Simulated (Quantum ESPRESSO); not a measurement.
# Li (Im-3m): phonons against volume

Which modes of Li drive its thermal expansion?

Method: DFT PBE, scalar-relativistic, plane waves, GBRV ultrasoft pseudopotentials, in Quantum ESPRESSO 7.5.

### 1. The structure

The structure is cubic, space group Im-3m (No. 229). The conventional cell has a = 3.509 Å, b = 3.509 Å, c = 3.509 Å, α = 90.00°, β = 90.00°, γ = 90.00°. Nearest to Li lie 8 Li at 3.04 Å.

### 2. A first coarse run

Before spending time, one coarse run tells the gap and the pressure of the starting cell.

Input file probe.in:

```
 &control
    calculation='scf',
    prefix='x',
    outdir='./tmp',
    pseudo_dir='./pseudo',
    tprnfor=.true.,
    tstress=.true.,
    verbosity='high',
 /
 &system
    ibrav=0,
    nat=1,
    ntyp=1,
    ecutwfc=45.0,
    ecutrho=270.0,
    occupations='smearing',
    smearing='gaussian',
    degauss=0.01,
 /
 &electrons
    conv_thr=1.0d-07,
    mixing_beta=0.7,
    electron_maxstep=100,
 /
ATOMIC_SPECIES
 Li      6.9400  Li.upf
CELL_PARAMETERS angstrom
    -1.754650000    1.754650000    1.754650000
     1.754650000   -1.754650000    1.754650000
     1.754650000    1.754650000   -1.754650000
ATOMIC_POSITIONS crystal
 Li     0.000000000   0.000000000   0.000000000
K_POINTS automatic
 8 8 8 0 0 0
```

Launch:

```sh
OMP_NUM_THREADS=1 mpirun -n 8 pw.x -nk 8 -in probe.in > probe.out
```

Log:

```text
Program PWSCF v.7.5

     This program is part of the open-source Quantum ESPRESSO suite
     for quantum simulation of materials; please cite
         "P. Giannozzi et al., J. Phys.:Condens. Matter 21 395502 (2009);
         "P. Giannozzi et al., J. Phys.:Condens. Matter 29 465901 (2017);
         "P. Giannozzi et al., J. Chem. Phys. 152 154105 (2020);
     in publications or presentations arising from this work. More details at

     Message from routine setup:
     using ibrav=0 with symmetry is DISCOURAGED, use correct ibrav instead

     G-vector sticks info
     --------------------
     sticks:   dense  smooth     PW     G-vecs:    dense   smooth      PW
     Sum         661     451    173                10889     5979    1433

     Using Slab Decomposition

     bravais-lattice index     =            0
     lattice parameter (alat)  =       5.7431  a.u.
     unit-cell volume          =     145.8237 (a.u.)^3
     number of atoms/cell      =            1
     number of atomic types    =            1
     number of electrons       =         3.00
     number of Kohn-Sham states=            6
     kinetic-energy cutoff     =      45.0000  Ry
     charge density cutoff     =     270.0000  Ry
     scf convergence threshold =      1.0E-07
     mixing beta               =       0.7000
     number of iterations used =            8  plain     mixing
     Exchange-correlation=  SLA  PW   PBX  PBC
                           (   1   4   3   4   0   0   0)

     celldm(1)=   5.743148  celldm(2)=   0.000000  celldm(3)=   0.000000
     celldm(4)=   0.000000  celldm(5)=   0.000000  celldm(6)=   0.000000

     crystal axes: (cart. coord. in units of alat)
               a(1) = (  -0.577350   0.577350   0.577350 )
               a(2) = (   0.577350  -0.577350   0.577350 )
               a(3) = (   0.577350   0.577350  -0.577350 )

     reciprocal axes: (cart. coord. in units 2 pi/alat)
               b(1) = ( -0.000000  0.866025  0.866025 )
               b(2) = (  0.866025 -0.000000  0.866025 )
               b(3) = (  0.866025  0.866025  0.000000 )

     PseudoPot. # 1 for Li read from file:
     ./pseudo/Li.upf
     Pseudo is Ultrasoft, Zval =  3.0
     Using radial grid of  751 points,  5 beta functions with:
                l(1) =   0
                l(2) =   0
                l(3) =   0
                l(4) =   1
                l(5) =   1
     Q(r) pseudized with 10 coefficients,  rinner =    1.150   1.150   1.150

     atomic species   valence    mass     pseudopotential
     Li                3.00     6.94000     Li( 1.00)

     48 Sym. Ops., with inversion, found

                                    s                        frac. trans.

      isym =  1     identity

 cryst.   s( 1) = (     1          0          0      )
                  (     0          1          0      )
                  (     0          0          1      )

 cart.    s( 1) = (  1.0000000  0.0000000  0.0000000 )
                  (  0.0000000  1.0000000 -0.0000000 )
                  ( -0.0000000 -0.0000000  1.0000000 )

      isym =  2     180 deg rotation - cart. axis [0,0,1]

 cryst.   s( 2) = (     0          1          0      )
                  (     1          0          0      )
                  (    -1         -1         -1      )

 cart.    s( 2) = ( -1.0000000 -0.0000000  0.0000000 )
                  ( -0.0000000 -1.0000000 -0.0000000 )
                  (  0.0000000  0.0000000  1.0000000 )

      isym =  3     180 deg rotation - cart. axis [0,1,0]

 cryst.   s( 3) = (     0          0          1      )
                  (    -1         -1         -1      )
                  (     1          0          0      )

 cart.    s( 3) = ( -1.0000000  0.0000000 -0.0000000 )
                  ( -0.0000000  1.0000000  0.0000000 )
                  (  0.0000000 -0.0000000 -1.0000000 )

      isym =  4     180 deg rotation - cart. axis [1,0,0]

 cryst.   s( 4) = (    -1         -1         -1      )
                  (     0          0          1      )
                  (     0          1          0      )

 cart.    s( 4) = (  1.0000000 -0.0000000 -0.0000000 )
                  (  0.0000000 -1.0000000  0.0000000 )
                  ( -0.0000000  0.0000000 -1.0000000 )

      isym =  5     180 deg rotation - cart. axis [1,1,0]

 cryst.   s( 5) = (    -1          0          0      )
[...]
cart.    s( 5) = (  0.0000000  1.0000000 -0.0000000 )
[...]
isym =  6     180 deg rotation - cart. axis [1,-1,0]

 cryst.   s( 6) = (     0         -1          0      )
[...]
cart.    s( 6) = ( -0.0000000 -1.0000000 -0.0000000 )
[...]
isym =  7      90 deg rotation - cart. axis [0,0,-1]

 cryst.   s( 7) = (     1          1          1      )
[...]
cart.    s( 7) = ( -0.0000000  1.0000000  0.0000000 )
[...]
isym =  8      90 deg rotation - cart. axis [0,0,1]

 cryst.   s( 8) = (     0          0         -1      )
[...]
cart.    s( 8) = (  0.0000000 -1.0000000  0.0000000 )
[...]
isym =  9     180 deg rotation - cart. axis [1,0,1]

 cryst.   s( 9) = (    -1          0          0      )
[...]
cart.    s( 9) = (  0.0000000 -0.0000000  1.0000000 )
[...]
isym = 10     180 deg rotation - cart. axis [-1,0,1]

 cryst.   s(10) = (     0          0         -1      )
[...]
cart.    s(10) = (  0.0000000 -0.0000000 -1.0000000 )
[...]
isym = 11      90 deg rotation - cart. axis [0,1,0]

 cryst.   s(11) = (     1          1          1      )
[...]
cart.    s(11) = ( -0.0000000  0.0000000  1.0000000 )
[...]
isym = 12      90 deg rotation - cart. axis [0,-1,0]

 cryst.   s(12) = (     0         -1          0      )
[...]
cart.    s(12) = (  0.0000000  0.0000000 -1.0000000 )
[...]
isym = 13     180 deg rotation - cart. axis [0,1,1]

 cryst.   s(13) = (     1          1          1      )
[...]
cart.    s(13) = ( -1.0000000  0.0000000  0.0000000 )
[...]
isym = 14     180 deg rotation - cart. axis [0,1,-1]

 cryst.   s(14) = (    -1          0          0      )
[...]
cart.    s(14) = ( -1.0000000  0.0000000 -0.0000000 )
[...]
isym = 15      90 deg rotation - cart. axis [-1,0,0]

 cryst.   s(15) = (     0         -1          0      )
[...]
k = 0.3248 0.3248 0.0000 (   748 PWs)   bands (ev):

   -45.8649  -0.1866   5.6642  11.0109  12.3881  14.2316

     occupation numbers
     1.0000   1.0000   0.0000   0.0000   0.0000   0.0000

          k =-0.4330-0.4330 0.0000 (   746 PWs)   bands (ev):

   -45.8627   1.0072   3.7844  10.6613  12.0867  13.8522

     occupation numbers
     1.0000   0.0094   0.0000   0.0000   0.0000   0.0000

          k = 0.2165 0.1083 0.1083 (   740 PWs)   bands (ev):

   -45.8717  -1.8707  10.8483  11.3423  12.9483  16.8102

     occupation numbers
     1.0000   1.0000   0.0000   0.0000   0.0000   0.0000

          k = 0.3248 0.2165 0.1083 (   742 PWs)   bands (ev):

   -45.8664  -0.7181   7.3443   9.9400  11.8309  16.5890

     occupation numbers
     1.0000   1.0000   0.0000   0.0000   0.0000   0.0000

          k = 0.4330 0.3248 0.1083 (   746 PWs)   bands (ev):

   -45.8627   0.8433   4.4503   9.2734  11.2145  16.1758

     occupation numbers
     1.0000   0.2591   0.0000   0.0000   0.0000   0.0000

          k = 0.4330 0.2165 0.2165 (   744 PWs)   bands (ev):

[...]
occupation numbers
[...]
k = 0.5413 0.3248 0.2165 (   743 PWs)   bands (ev):

[...]
occupation numbers
[...]
k = 0.2165 0.2165 0.2165 (   724 PWs)   bands (ev):

[...]
occupation numbers
[...]
k = 0.3248 0.3248 0.2165 (   748 PWs)   bands (ev):

[...]
occupation numbers
[...]
k = 0.4330 0.4330 0.2165 (   748 PWs)   bands (ev):

[...]
occupation numbers
[...]
k = 0.0000 0.0000 0.2165 (   739 PWs)   bands (ev):

[...]
occupation numbers
[...]
k = 0.4330 0.3248 0.3248 (   744 PWs)   bands (ev):

[...]
occupation numbers
[...]
k = 0.0000-0.1083 0.3248 (   736 PWs)   bands (ev):

[...]
occupation numbers
[...]
k =-0.0000-0.2165 0.4330 (   749 PWs)   bands (ev):

[...]
k = 0.1083-0.1083 0.4330 (   740 PWs)   bands (ev):

[...]
k =-0.8660-0.3248-0.3248 (   748 PWs)   bands (ev):

[...]
k =-0.7578-0.2165-0.3248 (   742 PWs)   bands (ev):

[...]
k =-0.6495-0.2165-0.2165 (   745 PWs)   bands (ev):

[...]
k = 0.4330 0.4330 0.4330 (   736 PWs)   bands (ev):

[...]
occupation numbers
[...]
k = 0.0000 0.0000 0.4330 (   731 PWs)   bands (ev):

[...]
occupation numbers
[...]
k =-0.0000-0.1083 0.5413 (   748 PWs)   bands (ev):

[...]
occupation numbers
[...]
k =-0.8660-0.2165-0.2165 (   748 PWs)   bands (ev):

[...]
occupation numbers
[...]
k =-0.7578-0.1083-0.2165 (   751 PWs)   bands (ev):

[...]
occupation numbers
[...]
k =-0.0000-0.0000 0.6495 (   743 PWs)   bands (ev):

[...]
occupation numbers
     1.0000   0.0000   0.0000   0.0000   0.0000   0.0000

          k =-0.8660-0.1083-0.1083 (   740 PWs)   bands (ev):

   -45.8538   4.2971   5.2779   6.4098   9.4836  10.7427

     occupation numbers
     1.0000   0.0000   0.0000   0.0000   0.0000   0.0000

          k =-0.8660-0.8660-0.8660 (   736 PWs)   bands (ev):

   -45.8523   6.0443   6.0443   6.0443   8.2452  13.4974

     occupation numbers
     1.0000   0.0000   0.0000   0.0000   0.0000   0.0000

     the Fermi energy is     0.7812 ev

!    total energy              =     -14.47124417 Ry
     estimated scf accuracy    <          6.7E-10 Ry
     smearing contrib. (-TS)   =      -0.00063684 Ry
     internal energy E=F+TS    =     -14.47060733 Ry

     The total energy is F=E-TS. E is the sum of the following terms:
     one-electron contribution =      -9.87137048 Ry
     hartree contribution      =       3.70776121 Ry
     xc contribution           =      -3.36806589 Ry
     ewald contribution        =      -4.93893217 Ry

     convergence has been achieved in   6 iterations

     Forces acting on atoms (cartesian axes, Ry/au):

     atom    1 type  1   force =     0.00000000    0.00000000    0.00000000
     The non-local contrib.  to forces
     atom    1 type  1   force =    -0.00000000   -0.00000000   -0.00000000
     The ionic contribution  to forces
     atom    1 type  1   force =    -0.00000000   -0.00000000   -0.00000000
     The local contribution  to forces
     atom    1 type  1   force =     0.00000000    0.00000000    0.00000000
     The core correction contribution to forces
     atom    1 type  1   force =     0.00000000    0.00000000    0.00000000
     The Hubbard contrib.    to forces
     atom    1 type  1   force =     0.00000000    0.00000000    0.00000000
     The SCF correction term to forces
     atom    1 type  1   force =     0.00000000    0.00000000    0.00000000

     Total force =     0.000000     Total SCF correction =     0.000000

     Computing stress (Cartesian axis) and pressure

          total   stress  (Ry/bohr**3)                   (kbar)     P=       -7.65
  -0.00005200   0.00000000   0.00000000           -7.65        0.00        0.00
   0.00000000  -0.00005200   0.00000000            0.00       -7.65        0.00
   0.00000000   0.00000000  -0.00005200            0.00        0.00       -7.65

     kinetic stress (kbar)   2128.62      0.00      0.00
                                0.00   2128.62      0.00
                                0.00      0.00   2128.62

     local   stress (kbar)    260.11     -0.00     -0.00
                               -0.00    260.11      0.00
                               -0.00      0.00    260.11

     nonloc. stress (kbar)   -894.76     -0.00     -0.00
                               -0.00   -894.76     -0.00
                               -0.00     -0.00   -894.76

     hartree stress (kbar)   1246.78      0.00      0.00
                                0.00   1246.78     -0.00
                                0.00     -0.00   1246.78

     exc-cor stress (kbar)  -1087.62      0.00      0.00
                                0.00  -1087.62      0.00
                                0.00      0.00  -1087.62

     corecor stress (kbar)      0.00      0.00      0.00
                                0.00      0.00      0.00
                                0.00      0.00      0.00

     ewald   stress (kbar)  -1660.78     -0.00      0.00
                               -0.00  -1660.78      0.00
                                0.00      0.00  -1660.78

     hubbard stress (kbar)      0.00      0.00      0.00
                                0.00      0.00      0.00
                                0.00      0.00      0.00

     DFT-D   stress (kbar)      0.00      0.00      0.00
[...]
XDM     stress (kbar)      0.00      0.00      0.00
[...]
dft-nl  stress (kbar)      0.00      0.00      0.00
                                0.00      0.00      0.00
                                0.00      0.00      0.00

     TS-vdW  stress (kbar)      0.00      0.00      0.00
                                0.00      0.00      0.00
                                0.00      0.00      0.00

     MDB     stress (kbar)      0.00      0.00      0.00
                                0.00      0.00      0.00
                                0.00      0.00      0.00

     3D-RISM stress (kbar)      0.00      0.00      0.00
                                0.00      0.00      0.00
                                0.00      0.00      0.00

     Writing all to output data dir ./tmp/x.save/ :
     XML data file, charge density, pseudopotentials, collected wavefunctions

   JOB DONE.
```

Wall time 1 s (8 MPI ranks of Arm Neoverse V2, shared host).

This step gave:

* volume per atom: 21.61 Å³
* pressure: -0.765 GPa
* gap on the k-mesh: 0 eV

The start is under -0.77 GPa at this level and looks like a metal on this mesh.

[end of part 1 of 6]

[Logs are printed without paths, hosts, clocks, repeated set-up lines and the standing remarks that a program may print on its own settings, such as how far it seeks lower states.]

[Hosts, paths, dates, database ids (printed as entryN), source tags and the programs' standing remarks are cut or masked in the printed files.]

[A step with changed settings may run another functional than the one named; its input shows which.]

[Pressures of single members of a volume series are the stress at the run's cutoff; with an incomplete basis they can lie off −dE/dV of the same runs, and they are not shown converged.]
